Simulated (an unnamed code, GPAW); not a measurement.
# Energy-loss spectra of ZnH2O2 (model structure) at finite momentum

What would EELS show for ZnH2O2 (model structure) at finite q? The cell was made here by substitution or stacking, whether or not such a phase is known. The cell is first relaxed with the unnamed code.

Method: DFT, LDA, plane-wave PAW (GPAW data sets), scalar-relativistic, RPA, finite momentum transfer, in GPAW 26.7.0.

Most raw output is cut from this account.

## (1) Set-up

The cell holds 5 atoms: 1 Zn, 2 O and 2 H. Cell: a = 2.987 Å, b = 2.987 Å, c = 31.348 Å, α = 90.0°, β = 90.0°, γ = 60.0°. All Mg replaced by Zn in a single layer of MgH2O2. Vacuum lies along c. The height across the vacuum is the one that the program set for its solve, not the one typed.

## (2) Relaxation

Spectra hang on bond lengths, so the cell is first brought to its minimum.

This step: DFT, LDA, plane-wave PAW, default files, scalar-relativistic, relaxation (unnamed code).

File input.yaml:

```yaml
crystal:
  lattice:
    - [2.98731104, 0.0, 0.0]
    - [1.49365552, 2.58708725, 0.0]
    - [0.0, 0.0, 19.9770838]
  atoms:
    - { symbol: Zn, position: [0.3333, 0.3333, 0.5] }
    - { symbol: O, position: [0.0, 0.0, 0.54964773] }
    - { symbol: O, position: [0.6666, 0.6666, 0.45035227] }
    - { symbol: H, position: [0.9717, 0.9717, 0.59446009] }
    - { symbol: H, position: [0.6949, 0.6949, 0.40553991] }
  periodic: [true, true, false]
kpoints:
  mp_grid: { grid: [9, 9, 1] }
scf:
  occupations: { method: fermi_dirac, width: 0.05 }
hamiltonian:
  xc: lda
output:
  forces: true
  stress: true
relax:
  f_tol: 0.02
  max_steps: 50
  cell: {}
```

Command:

```console
$ dft run input.yaml --threads 1 --pin off --max-ram 4096MiB --backend cpu --events-out ev --progress --plain --runs-dir out
```

Elapsed: 58 s, on 1 thread of Arm Neoverse V1, shared host; peak memory 0.46 GiB.

With the open boundary the program solves in a cell lengthened to 31.3 Å along the normal; volumes below are of that cell.

Step by step:

```tsv
step	energy less that of the first step (eV)	largest force component (eV/Å)	volume (Å³)
1	0.0000	3.6818	242.27
2	-0.3328	0.7070	250.01
3	-0.3836	0.0645	258.64
4	-0.3847	0.0670	261.70
5	-0.3893	0.0159	262.02
6	-0.3897	0.0009	262.03
7*	-0.4282	0.0036	262.03
8	-0.4269	0.0042	264.96
9	-0.4263	0.0006	265.52
10*	-0.4307	0.0005	265.52
```

Relaxation steps marked * repeat the geometry before them on a plane-wave basis chosen anew for their cell, so energy and pressure can jump there.

Forces are held to the 4 operations that the run works with; a distortion that breaks them can't arise in this run.

```tsv
cell as run	before	after	change
a (Å)	2.987	3.127	+4.7 %
b (Å)	2.987	3.127	+4.7 %
```

The atoms that moved most (Å, along periodic axes as changes of fractional coordinates times the final cell, across vacuum about the mean position):

```tsv
atom	dx	dy	dz	length
H4	0.133	0.077	0.093	0.179
H5	-0.133	-0.077	-0.093	0.179
O2	0.000	0.000	0.020	0.020
O3	0.000	0.000	-0.020	0.020
```

The relaxed structure:

```xyz
5
Lattice="3.1274 0.0000 0.0000 1.5637 2.7084 0.0000 0.0000 0.0000 31.3481" Properties=species:S:1:pos:R:3
Zn    1.5635    0.9027    9.9885
O    -0.0002   -0.0001   10.9999
O     3.1272    1.8055    8.9772
H     4.6909    2.7083   11.9682
H     3.1273    1.8055    8.0089
```

The relaxation ends with a largest force component of 4.7e-4 eV/Å.

## (3) Ground state

The self-consistent density comes first; it also tells whether there is a gap, which decides the occupations and the need for a Drude term.

This step: DFT, LDA, plane-wave PAW (GPAW data sets), scalar-relativistic, ground state (GPAW 26.7.0).

The cell differs from the one that the last finished run ended in (c 31.348 → 19.977 Å).

File gs.py:

```python
from ase import Atoms
from ase.dft.bandgap import bandgap
from gpaw import GPAW, PW, FermiDirac

atoms = Atoms(['Zn', 'O', 'O', 'H', 'H'],
              cell=[[3.12736121, 0.00002535, 0.00000000],
                    [1.56370256, 2.70836158, 0.00000000],
                    [0.00000000, 0.00000000, 19.97708380]],
              scaled_positions=[[0.33330000, 0.33330000, 0.50000000],
                                [0.99996428, 0.99996428, 0.55062451],
                                [0.66663572, 0.66663572, 0.44937549],
                                [0.99995547, 0.99995547, 0.59909759],
                                [0.66664453, 0.66664453, 0.40090241]],
              pbc=[True, True, False])
atoms.calc = GPAW(mode=PW(400), xc='LDA', kpts={'size': (8, 8, 1), 'gamma': True},
                  occupations=FermiDirac(0.05), maxiter=150, txt='gs.txt')
print('energy (eV)', atoms.get_potential_energy())
print('Fermi level (eV)', atoms.calc.get_fermi_level())
print('valence electrons', atoms.calc.get_number_of_electrons())
print('gap (eV)', bandgap(atoms.calc, output=None)[0])
print('direct gap (eV)', bandgap(atoms.calc, direct=True, output=None)[0])
atoms.calc.write('gs.gpw')
```

Command:

```console
$ OMP_NUM_THREADS=1 python gs.py
```

This step gave:

| Property | Result |
| --- | --- |
| energy | -22.49 eV |
| Fermi energy | -1.266 eV |
| gap on the k-mesh | 1.988 eV |
| direct gap on the mesh | 1.988 eV |
| electrons | 26 |

There is a gap, 1.99 eV on this mesh (points off the mesh can give less).

## (4) Bands for the response

The response needs many more empty bands than the density does.

This step: DFT, LDA, plane-wave PAW (GPAW data sets), scalar-relativistic, bands at fixed density (GPAW 26.7.0).

File nscf.py:

```python
from ase.dft.bandgap import bandgap
from gpaw import GPAW, FermiDirac

calc = GPAW('gs.gpw').fixed_density(kpts={'size': (16, 16, 1), 'gamma': True}, nbands=59, convergence={'bands': 53},
                                    occupations=FermiDirac(0.001), txt='nscf.txt')
print('gap (eV)', bandgap(calc, output=None)[0])
print('direct gap (eV)', bandgap(calc, direct=True, output=None)[0])
print('top band over the Fermi level (eV)', min(calc.get_eigenvalues(kpt=k)[52] for k in range(len(calc.get_ibz_k_points()))) - calc.get_fermi_level())
calc.write('full.gpw', mode='all')
```

Command:

```console
$ OMP_NUM_THREADS=1 python nscf.py
```

## (5) Loss at finite momentum

At finite momentum transfer the loss function −Im 1/ε shows plasmons and single-particle transitions.

This step: DFT, LDA, plane-wave PAW (GPAW data sets), scalar-relativistic, RPA, finite momentum transfer (GPAW 26.7.0).

File eels.py:

```python
import numpy as np
from gpaw.response.df import DielectricFunction

df = DielectricFunction('full.gpw', frequencies={'type': 'nonlinear', 'domega0': 0.03, 'omega2': 8},
                        ecut=50,
                        eta=0.05,
                        nbands=53,
                        truncation='2D',
                        txt='df.txt')
for i, q_c in enumerate([[0.0625000000, 0.0000000000, 0.0000000000], [0.1250000000, 0.0000000000, 0.0000000000], [0.1875000000, 0.0000000000, 0.0000000000], [0.3750000000, 0.0000000000, 0.0000000000], [0.5000000000, 0.0000000000, 0.0000000000]]):
    df.get_eels_spectrum(xc='RPA', q_c=np.array(q_c), filename=f'eels_{i}.csv')
```

Command:

```console
$ OMP_NUM_THREADS=1 python eels.py
```

Read-outs, printed or worked out from the files:

```
centre of weight of the strongest loss peak in the window : 16.48 eV
```

The loss function −Im 1/ε(q,E) has structure finer than the step of the table below, so its rows give means over 1 eV, whole bins alone (the curve runs from 0 to 21.3 eV). Peaks (eV: height): q = 0.14 Å⁻¹ 15.5: 0.609, 17.2: 0.544, 19.1: 0.427, 20.1: 0.419; q = 0.29 Å⁻¹ 12.8: 0.266, 17.2: 0.474, 19.2: 0.428, 20.1: 0.398; q = 0.43 Å⁻¹ 10.4: 0.176, 12.7: 0.207, 17.3: 0.382, 19.0: 0.355; q = 0.87 Å⁻¹ 19.3: 0.251; q = 1.16 Å⁻¹ 14.6: 0.119, 19.3: 0.203.

The momentum lies along (0.87, -0.50, 0.00); shown as far as the bands summed reach, 21 eV; for a sheet the height is as the program scales it; sum at mesh points, not converged in k. Loss function −Im 1/ε(q,E) against energy loss; means over each step:

```tsv
energy loss (eV)	q = 0.14 Å⁻¹	q = 0.29 Å⁻¹	q = 0.43 Å⁻¹	q = 0.87 Å⁻¹	q = 1.16 Å⁻¹
1	8.3e-4	4.8e-4	3.2e-4	1.2e-4	6.9e-5
2	0.0103	0.00499	0.00205	3.1e-4	1.8e-4
3	0.0853	0.0391	0.0254	0.00150	5.2e-4
4	0.166	0.109	0.0669	0.0241	0.00564
5	0.120	0.0845	0.0735	0.0239	0.0166
6	0.114	0.0702	0.0531	0.0394	0.0182
7	0.157	0.104	0.0805	0.0436	0.0279
8	0.183	0.110	0.0770	0.0498	0.0390
9	0.236	0.152	0.115	0.0548	0.0415
10	0.290	0.181	0.138	0.0748	0.0477
11	0.305	0.201	0.148	0.0854	0.0589
12	0.348	0.234	0.175	0.0901	0.0694
13	0.314	0.235	0.191	0.119	0.0874
14	0.318	0.217	0.172	0.121	0.0978
15	0.433	0.271	0.195	0.122	0.106
16	0.547	0.384	0.293	0.171	0.128
17	0.508	0.443	0.343	0.190	0.152
18	0.406	0.376	0.325	0.213	0.170
19	0.387	0.375	0.329	0.233	0.193
20	0.360	0.360	0.325	0.232	0.188
```

## (6) What came out

```
centre of weight of the strongest loss peak in the window (loss at finite momentum, q = 0.14 per Å) : 16.5 eV
```

What this shows: At q = 0.14 Å⁻¹ the loss function has distinct maxima near 10.2 eV, 12.5 eV, 15.6 eV and 20.1 eV. Heights and fine structure depend on the k-mesh and the broadening typed. The window ends at 21 eV, and stronger loss can lie above it. Excitons are missing, and the LDA gap sets the onset of loss too low as a rule.

[Machine, clock and banner lines and Python warnings are left out of the logs.]

[Logs are printed without paths, hosts, clocks, repeated set-up lines and the standing remarks that a program may print on its own settings, such as how far it seeks lower states.]

[Hosts, paths, dates, database ids (printed as entryN), source tags and the programs' standing remarks are cut or masked in the printed files.]
